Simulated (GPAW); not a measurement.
# How the form of the self-energy moves the gap of CsGeCl3 (R3m)

How much does the gap of CsGeCl3 (R3m) depend on the approximation to the self-energy?

Program: GPAW 26.7.0. Level of theory: LDA and many-body steps on it, plane waves. Results are calculated unless marked as measured.

## Step 1: The structure

Symmetry: R3m, No. 160, trigonal system. The conventional cell has a = 7.694 Å, b = 7.694 Å, c = 9.535 Å, α = 90.00°, β = 90.00°, γ = 120.00°. Nearest to Cs lie 12 Cl at 3.86 to 3.90 Å. Nearest to Ge lie 3 Cl at 2.37 Å. Cl has 2 Ge at 2.37 to 3.10 Å and 4 Cs at 3.86 to 3.90 Å nearest. Farther neighbours and most contacts between anions are not listed.

Coordinates:

```xyz
5
Lattice="3.8468 2.2210 3.1783 -3.8468 2.2210 3.1783 0.0000 -4.4419 3.1783" Properties=species:S:1:pos:R:3 pbc="T T T"
Cs    0.0000    0.0000    9.5197
Ge    0.0000    0.0000    4.9156
Cl    0.0000   -2.0074    6.1725
Cl   -1.7385    1.0037    6.1725
Cl    1.7385    1.0037    6.1725
```

The cell and positions are those that the Materials Project relaxed with its own functionals (PBE, PBE+U or r2SCAN), kept fixed. Spin-orbit coupling is left out unless a step names it.

## Step 2: Empty states on the mesh, 4×4×4 mesh, 203 bands

This step: GPAW 26.7.0; DFT, LDA, plane waves, PAW.

The sums over transitions need many empty states on a uniform mesh; this step solves for them.

run.py

```python
import json
import numpy as np
from gpaw.mpi import world
from gpaw import GPAW

calc = GPAW('gs.gpw').fixed_density(kpts={'size': (4, 4, 4), 'gamma': True},
    nbands=236,
    convergence={'bands': 203},
    txt='nscf.txt')
calc.write('full.gpw', mode='all')
res = {}
kpts = calc.get_ibz_k_points()
res['kpts'] = kpts
res['eigenvalues'] = [calc.get_eigenvalues(kpt=k) for k in range(len(kpts))]
res['n_electrons'] = calc.get_number_of_electrons()

if world.rank == 0:
    with open('result.json', 'w') as f:
        json.dump(res, f, default=lambda x: x.tolist())
```

The run is started by

```
> mpirun -n 4 gpaw python run.py
```

Numbers of over 12 decimals in the logs are rounded to 6 here.

The program printed:

```text
Diagonalizing LCAO Hamiltonian
Converting LCAO to pw mode
convergence criteria:
- Maximum integral of absolute [eigenst]ate change: 4e-08 eV^2 / valence electron
maximum number of iterations: 100

SCF iterations
|iter     |     time |      energy | eigst |  dens |
|iter:   1|  |             | +4.21 |       |
|iter:   2|  |             | +3.05 |       |
|iter:   3|  |             | +1.96 |       |
[...]
|iter:  13|  |             | -6.55 |       |
|iter:  14|  |             | -6.91 |       |
|iter:  15|  |             | -7.43c|       |
SCF steps: 15
  __  _  _
 | _ |_)|_||  |
 |__||  | ||/\| - 26.7.0

Input parameters:
  mode=PW(ecut=450.000000),
  convergence={'bands': 203},
  gpts=array([27, 27, 27]),
  kpts=MonkhorstPack(size=(4, 4, 4), gamma=True),
  maxiter=100,
  nbands=236,
  occupations=Occupations(name='fermi-dirac', width=0.001, fixmagmom=False),
  parallel={},
  xc=XC(name='LDA')
# Writing to full.gpw (mode='all')
  [... matrices ...]

timing:  # [seconds]
  Total: 0.074  # ━━━━━━━━━━━━━━━━━━━━━━━━━━━━━━━━━━━━━━━━━━━━━━━━━━━━━━━━━━━
```

Wall time 2.1 min (4 MPI ranks of Arm Neoverse V1, shared host); peak memory 1.1 GiB; 8.2 min of CPU time.

Numbers from this step:

| Quantity | Value |
| --- | --- |
| gap | 1.948 eV |
| k of the valence top | 0.5, 0.5, 0.5 |
| k of the conduction bottom | 0.5, 0.5, 0.5 |
| least direct gap | 1.948 eV |
| k points computed | 13 |
| lowest point of the top converged band, above the valence top | 56.2198 eV |

On this mesh the gap is 1.948 eV.

## Step 3: G0W0, Godby-Needs plasmon pole

Now the one-shot GW correction: screening in the RPA, then the self-energy of the levels asked for.

This step: G0W0 with a vertex from the rALDA kernel on LDA, plane waves, PAW.

run.py

```python
import json
import numpy as np
from gpaw.mpi import world
from gpaw.response.g0w0 import G0W0

gw = G0W0('full.gpw',
    filename='gw',
    kpts=[0, 12],
    bands=(15, 19),
    ecut=65,
    nbands=193,
    integrate_gamma='WS',
    ppa=True,
    xc='rALDA',
    fxc_mode=None,
    fxc_modes=['GWP', 'GWS', 'GWG'],
    do_GW_too=True)
gw.calculate()
res = {mode: {k: v for k, v in r.items() if k != 'sigma_eskwn'}
       for mode, r in gw.all_results.items()}

if world.rank == 0:
    with open('result.json', 'w') as f:
        json.dump(res, f, default=lambda x: x.tolist())
```

The run is started by

```
> mpirun -n 4 gpaw python run.py
```

The program printed:

```text
Using integrator: PointIntegrator
FrequencyGridDescriptor(from 0.000+0.000j to 0.000+27.211j eV, 2 points)
Nonperiodic BCs:  [False False False]
Using integrator: PointIntegrator
FrequencyGridDescriptor(from 0.000+0.000j to 0.000+27.211j eV, 2 points)
Nonperiodic BCs:  [False False False]
  ___  _ _ _
 |   || | | |
 | | || | | |
 |__ ||_____|
 |___|

BZ k-points: Symmetries present (total): 6

  [... matrices ...]
64 k-points: 4 x 4 x 4 Monkhorst-Pack grid + [1/8,1/8,1/8]
13 k-points in the irreducible part of the Brillouin zone
       k-points in crystal coordinates                weights
   0:     0.00000000    0.00000000    0.00000000          1/64
   1:     0.25000000    0.00000000   -0.25000000          6/64
   2:     0.25000000    0.00000000    0.00000000          6/64
   3:     0.25000000    0.25000000   -0.25000000          6/64
   4:     0.25000000    0.25000000    0.00000000          6/64
   5:     0.25000000    0.25000000    0.25000000          2/64
   6:     0.50000000    0.00000000    0.00000000          3/64
   7:     0.50000000    0.25000000   -0.25000000          6/64
   8:     0.50000000    0.25000000    0.00000000         12/64
   9:     0.50000000    0.25000000    0.25000000          6/64
          ...
  12:     0.50000000    0.50000000    0.50000000          1/64

Distributing spins, k-points and bands (1 x 2 x 4) over 4 processes
Number of blocks: 1

Quasi particle states:
k-points (IBZ indices): [0, 12]
Band range: (15, 19)
  [... matrices ...]
Computational parameters:
Plane wave cut-off: 65 eV
Number of bands: 193
Coulomb cutoff: None
Broadening: 0.1 eV

fxc modes: GW, GWG, GWP, GWS
Kernel: rALDA
Using Godby-Needs plasmon-pole approximation:
  Fitting energy: i*E0, E0 = 1.000 Hartree
Summing all q:

Calculating screened Coulomb potential
No Coulomb truncation
FrequencyGridDescriptor(from 0.000+0.000j to 0.000+27.211j eV, 2 points)
Removing empty qpoint cache files...

Calculating chi0 body with:
    Ground state adapter containing:
    Number of spins: 1
    Number of kpoints: 64
    Number of irreducible kpoints: 13
    Number of completely occupied states: 17
    Number of partially occupied states: 17
    Occupied states memory: 5.105759 M / cpu

    Linear response parametrization:
    q_c: [0.0, 0.0, 0.0]
    Number of frequency points: 2
    Planewave cutoff: 65.0
    Number of bands: 193
    Number of planewaves: 179
    Broadening (eta): 1e-06
    comm.size: 4
    kncomm.size: 4
    blockcomm.size: 1

    Memory estimate of potentially large arrays:
        chi0_wGG: 0.977814 M / cpu
Integrating chi0 body.

Symmetries of q_c:
    Direct symmetries (Uq -> q): 6
    Indirect symmetries (TUq -> q): 6
In total 12 allowed symmetries.

  [... matrices ...]
13 groups of equivalent kpoints. 79.6875% reduction.

Integral kind: response function
Integrating chi0 head and wings.

Symmetries of q_c:
    Direct symmetries (Uq -> q): 6
    Indirect symmetries (TUq -> q): 6
In total 12 allowed symmetries.

  [... matrices ...]
13 groups of equivalent kpoints. 79.6875% reduction.

Integral kind: response function wings
Calculating rALDA kernel at 65.0 eV cutoff
q point 0 complete
q point 1 complete
q point 2 complete
q point 3 complete
q point 4 complete
q point 5 complete
[...]
q point 10 complete
q point 11 complete
q point 12 complete

Calculating chi0 body with:
[... the further q-points ...]

Results:
f:      Occupation numbers
eps:     KS-eigenvalues [eV]
vxc:     KS vxc [eV]
exx:     Exact exchange [eV]
sigma:   Self-energies [eV]
dsigma:  Self-energy derivatives
Z:       Renormalization factors
qp:      QP-energies [eV]

k-point 0 (0): (0.000, 0.000, 0.000)                GWP
band       f     eps     vxc     exx   sigma  dsigma       Z      qp
                                                                  GWP
  15   1.000   0.082 -16.620 -20.746   3.011  -0.290   0.775  -0.781
  16   1.000   0.276 -16.384 -20.130   2.756  -0.290   0.775  -0.491
  17   0.000   5.796  -8.582  -4.215  -3.392  -0.185   0.844   6.618
  18   0.000   6.668  -7.933  -3.595  -3.300  -0.181   0.847   7.546
                                                                  GWS
  15   1.000   0.082 -16.620 -20.746   3.056  -0.256   0.796  -0.769
  16   1.000   0.276 -16.384 -20.130   2.843  -0.255   0.797  -0.444
[...]
GWG
[...]
GW
[...]
k-point 1 (12): (0.500, 0.500, 0.500)                GWP
band       f     eps     vxc     exx   sigma  dsigma       Z      qp
                                                                  GWP
[...]
GWS
[...]
GWG
[...]
GW
[...]
16   1.000   2.598 -16.909 -18.291   1.147  -0.248   0.801   2.410
  17   0.000   4.546 -13.256  -8.789  -2.943  -0.220   0.820   5.795
  18   0.000   4.547 -12.302  -7.923  -2.994  -0.221   0.819   5.681
```

Wall time 11 min (4 MPI ranks); peak memory 6 GiB; 44 min of CPU time.

This step gave:

| Property | Result |
| --- | --- |
| gap with the vertex in the polarisability | 3.174 eV |
| gap with the vertex in the self-energy | 3.435 eV |
| gap with the vertex in both | 3.351 eV |
| G0W0 gap on the points computed | 3.272 eV |
| least direct G0W0 gap on the computed points | 3.272 eV |
| Z at the valence top | 0.8013 |
| Z at the conduction bottom | 0.8189 |
| starting gap on the mesh | 1.948 eV |
| k of the valence top | 0.5, 0.5, 0.5 |
| k of the conduction bottom | 0.5, 0.5, 0.5 |

The gap on the mesh goes from 1.95 eV to 3.27 eV, a correction of +1.32 eV.

## Step 4: G0W0 with rALDA vertex

Edit run.py of step 3 so:

```diff
@@ -9,4 +9,4 @@
     bands=(15, 19),
-    ecut=65,
-    nbands=193,
+    ecut=39,
+    nbands=90,
     integrate_gamma='WS',
@@ -14,5 +14,3 @@
     xc='rALDA',
-    fxc_mode=None,
-    fxc_modes=['GWP', 'GWS', 'GWG'],
-    do_GW_too=True)
+    fxc_mode='GWG')
 gw.calculate()
```

The run is started by

```
> mpirun -n 4 gpaw python run.py
```

The program printed:

```text
Using integrator: PointIntegrator
FrequencyGridDescriptor(from 0.000+0.000j to 0.000+27.211j eV, 2 points)
Nonperiodic BCs:  [False False False]
Using integrator: PointIntegrator
FrequencyGridDescriptor(from 0.000+0.000j to 0.000+27.211j eV, 2 points)
Nonperiodic BCs:  [False False False]
  ___  _ _ _
 |   || | | |
 | | || | | |
 |__ ||_____|
 |___|

BZ k-points: Symmetries present (total): 6

  [... matrices ...]
64 k-points: 4 x 4 x 4 Monkhorst-Pack grid + [1/8,1/8,1/8]
13 k-points in the irreducible part of the Brillouin zone
       k-points in crystal coordinates                weights
   0:     0.00000000    0.00000000    0.00000000          1/64
   1:     0.25000000    0.00000000   -0.25000000          6/64
   2:     0.25000000    0.00000000    0.00000000          6/64
[...]
9:     0.50000000    0.25000000    0.25000000          6/64
          ...
  12:     0.50000000    0.50000000    0.50000000          1/64

Distributing spins, k-points and bands (1 x 2 x 4) over 4 processes
Number of blocks: 1

Quasi particle states:
k-points (IBZ indices): [0, 12]
Band range: (15, 19)
  [... matrices ...]
Computational parameters:
Plane wave cut-off: 39 eV
Number of bands: 90
Coulomb cutoff: None
Broadening: 0.1 eV

fxc modes: GWG
Kernel: rALDA
Using Godby-Needs plasmon-pole approximation:
  Fitting energy: i*E0, E0 = 1.000 Hartree
Summing all q:

Calculating screened Coulomb potential
No Coulomb truncation
FrequencyGridDescriptor(from 0.000+0.000j to 0.000+27.211j eV, 2 points)
Removing empty qpoint cache files...

Calculating chi0 body with:
    Ground state adapter containing:
    Number of spins: 1
    Number of kpoints: 64
    Number of irreducible kpoints: 13
    Number of completely occupied states: 17
    Number of partially occupied states: 17
    Occupied states memory: 5.105759 M / cpu

    Linear response parametrization:
    q_c: [0.0, 0.0, 0.0]
    Number of frequency points: 2
    Planewave cutoff: 39.0
    Number of bands: 90
    Number of planewaves: 81
    Broadening (eta): 1e-06
    comm.size: 4
    kncomm.size: 4
    blockcomm.size: 1

    Memory estimate of potentially large arrays:
        chi0_wGG: 0.200226 M / cpu
Integrating chi0 body.

Symmetries of q_c:
    Direct symmetries (Uq -> q): 6
    Indirect symmetries (TUq -> q): 6
In total 12 allowed symmetries.

  [... matrices ...]
13 groups of equivalent kpoints. 79.6875% reduction.

Integral kind: response function
Integrating chi0 head and wings.

Symmetries of q_c:
    Direct symmetries (Uq -> q): 6
    Indirect symmetries (TUq -> q): 6
In total 12 allowed symmetries.

  [... matrices ...]
13 groups of equivalent kpoints. 79.6875% reduction.

Integral kind: response function wings
Calculating rALDA kernel at 39.0 eV cutoff
q point 0 complete
q point 1 complete
q point 2 complete
[...]
q point 11 complete
q point 12 complete

Calculating chi0 body with:
[... the further q-points ...]

Results:
f:      Occupation numbers
eps:     KS-eigenvalues [eV]
vxc:     KS vxc [eV]
exx:     Exact exchange [eV]
sigma:   Self-energies [eV]
dsigma:  Self-energy derivatives
Z:       Renormalization factors
qp:      QP-energies [eV]

k-point 0 (0): (0.000, 0.000, 0.000)                GWG
band       f     eps     vxc     exx   sigma  dsigma       Z      qp
                                                                  GWG
  15   1.000   0.082 -16.620 -20.746   3.324  -0.261   0.793  -0.553
  16   1.000   0.276 -16.384 -20.130   3.102  -0.260   0.794  -0.235
  17   0.000   5.796  -8.582  -4.215  -2.707  -0.155   0.866   7.232
[...]
k-point 1 (12): (0.500, 0.500, 0.500)                GWG
band       f     eps     vxc     exx   sigma  dsigma       Z      qp
                                                                  GWG
[...]
17   0.000   4.546 -13.256  -8.789  -2.517  -0.203   0.832   6.168
  18   0.000   4.547 -12.302  -7.923  -2.562  -0.204   0.831   6.057
```

Elapsed: 2.8 min, on 4 MPI ranks; peak memory 3.2 GiB; 11 min of CPU time.

Numbers from this step:

| Quantity | Value |
| --- | --- |
| quasiparticle gap on the points computed | 3.235 eV |
| least direct quasiparticle gap on the computed points | 3.235 eV |
| Z at the valence top | 0.8127 |
| Z at the conduction bottom | 0.8308 |
| starting gap on the mesh | 1.948 eV |
| k of the valence top | 0.5, 0.5, 0.5 |
| k of the conduction bottom | 0.5, 0.5, 0.5 |

Against G0W0 in GPAW (4×4×4 mesh, 193 bands, screening to 65 eV, Godby-Needs plasmon pole), the gap moves by −0.037 eV.

## Step 5: The runs together

Times are wall times on 4 MPI ranks of Arm Neoverse V1, shared host, good to a factor of about two.

| run | mesh | bands | screening cutoff (eV) | DFT gap (eV) | gap on the mesh (eV) | direct (eV) | time |
| --- | --- | --- | --- | --- | --- | --- | --- |
| G0W0, Godby-Needs plasmon pole | 4×4×4 | 193 | 65 | 1.948 | 3.272 | 3.272 | 11 min |
| G0W0 with rALDA vertex | 4×4×4 | 90 | 39 | 1.948 | 3.235 | 3.235 | 2.8 min |

## Step 6: Outcome

```
G0W0, Godby-Needs plasmon pole : 3.272 eV
G0W0 with rALDA vertex         : 3.235 eV
known limits                   : not at the basis limit; no spin-orbit coupling
```

G0W0 with rALDA vertex: −0.037 eV against G0W0, Godby-Needs plasmon pole, at other bands or cutoff, so not like for like. With the rALDA kernel as a vertex the gap is 3.17 eV (in the polarisability), 3.43 eV (in the self-energy) and 3.35 eV (in both), against 3.27 eV without. Bands and cutoff are finite, so the gap is not at the basis limit. The miss can reach some tenths of an eV and take either sign; the mesh is an error of its own. These stock PAW sets were not made for GW; the filled d or f shell of Ge lies in the frozen core, which bears on start and correction. In the G0W0 runs levels were corrected at 2 k points alone, so a gap called «on the mesh» is the least over those, and an edge elsewhere would be missed. Mesh or cutoff lie under what a gap needs, so these runs test behaviour and cost; their gaps are not to be quoted. The many-body steps are scalar-relativistic: spin-orbit coupling is not in them.

[Paths, hosts, dates, memory and timing lines, banners, echoed tables and standing remarks are left out of the program output.]

[Logs are printed without paths, hosts, clocks, repeated set-up lines and the standing remarks that a program may print on its own settings, such as how far it seeks lower states.]

[Runs of the session that timed out or met a known fault of the program may be left out.]

[Hosts, paths, dates, database ids (printed as entryN), source tags and the programs' standing remarks are cut or masked in the printed files.]
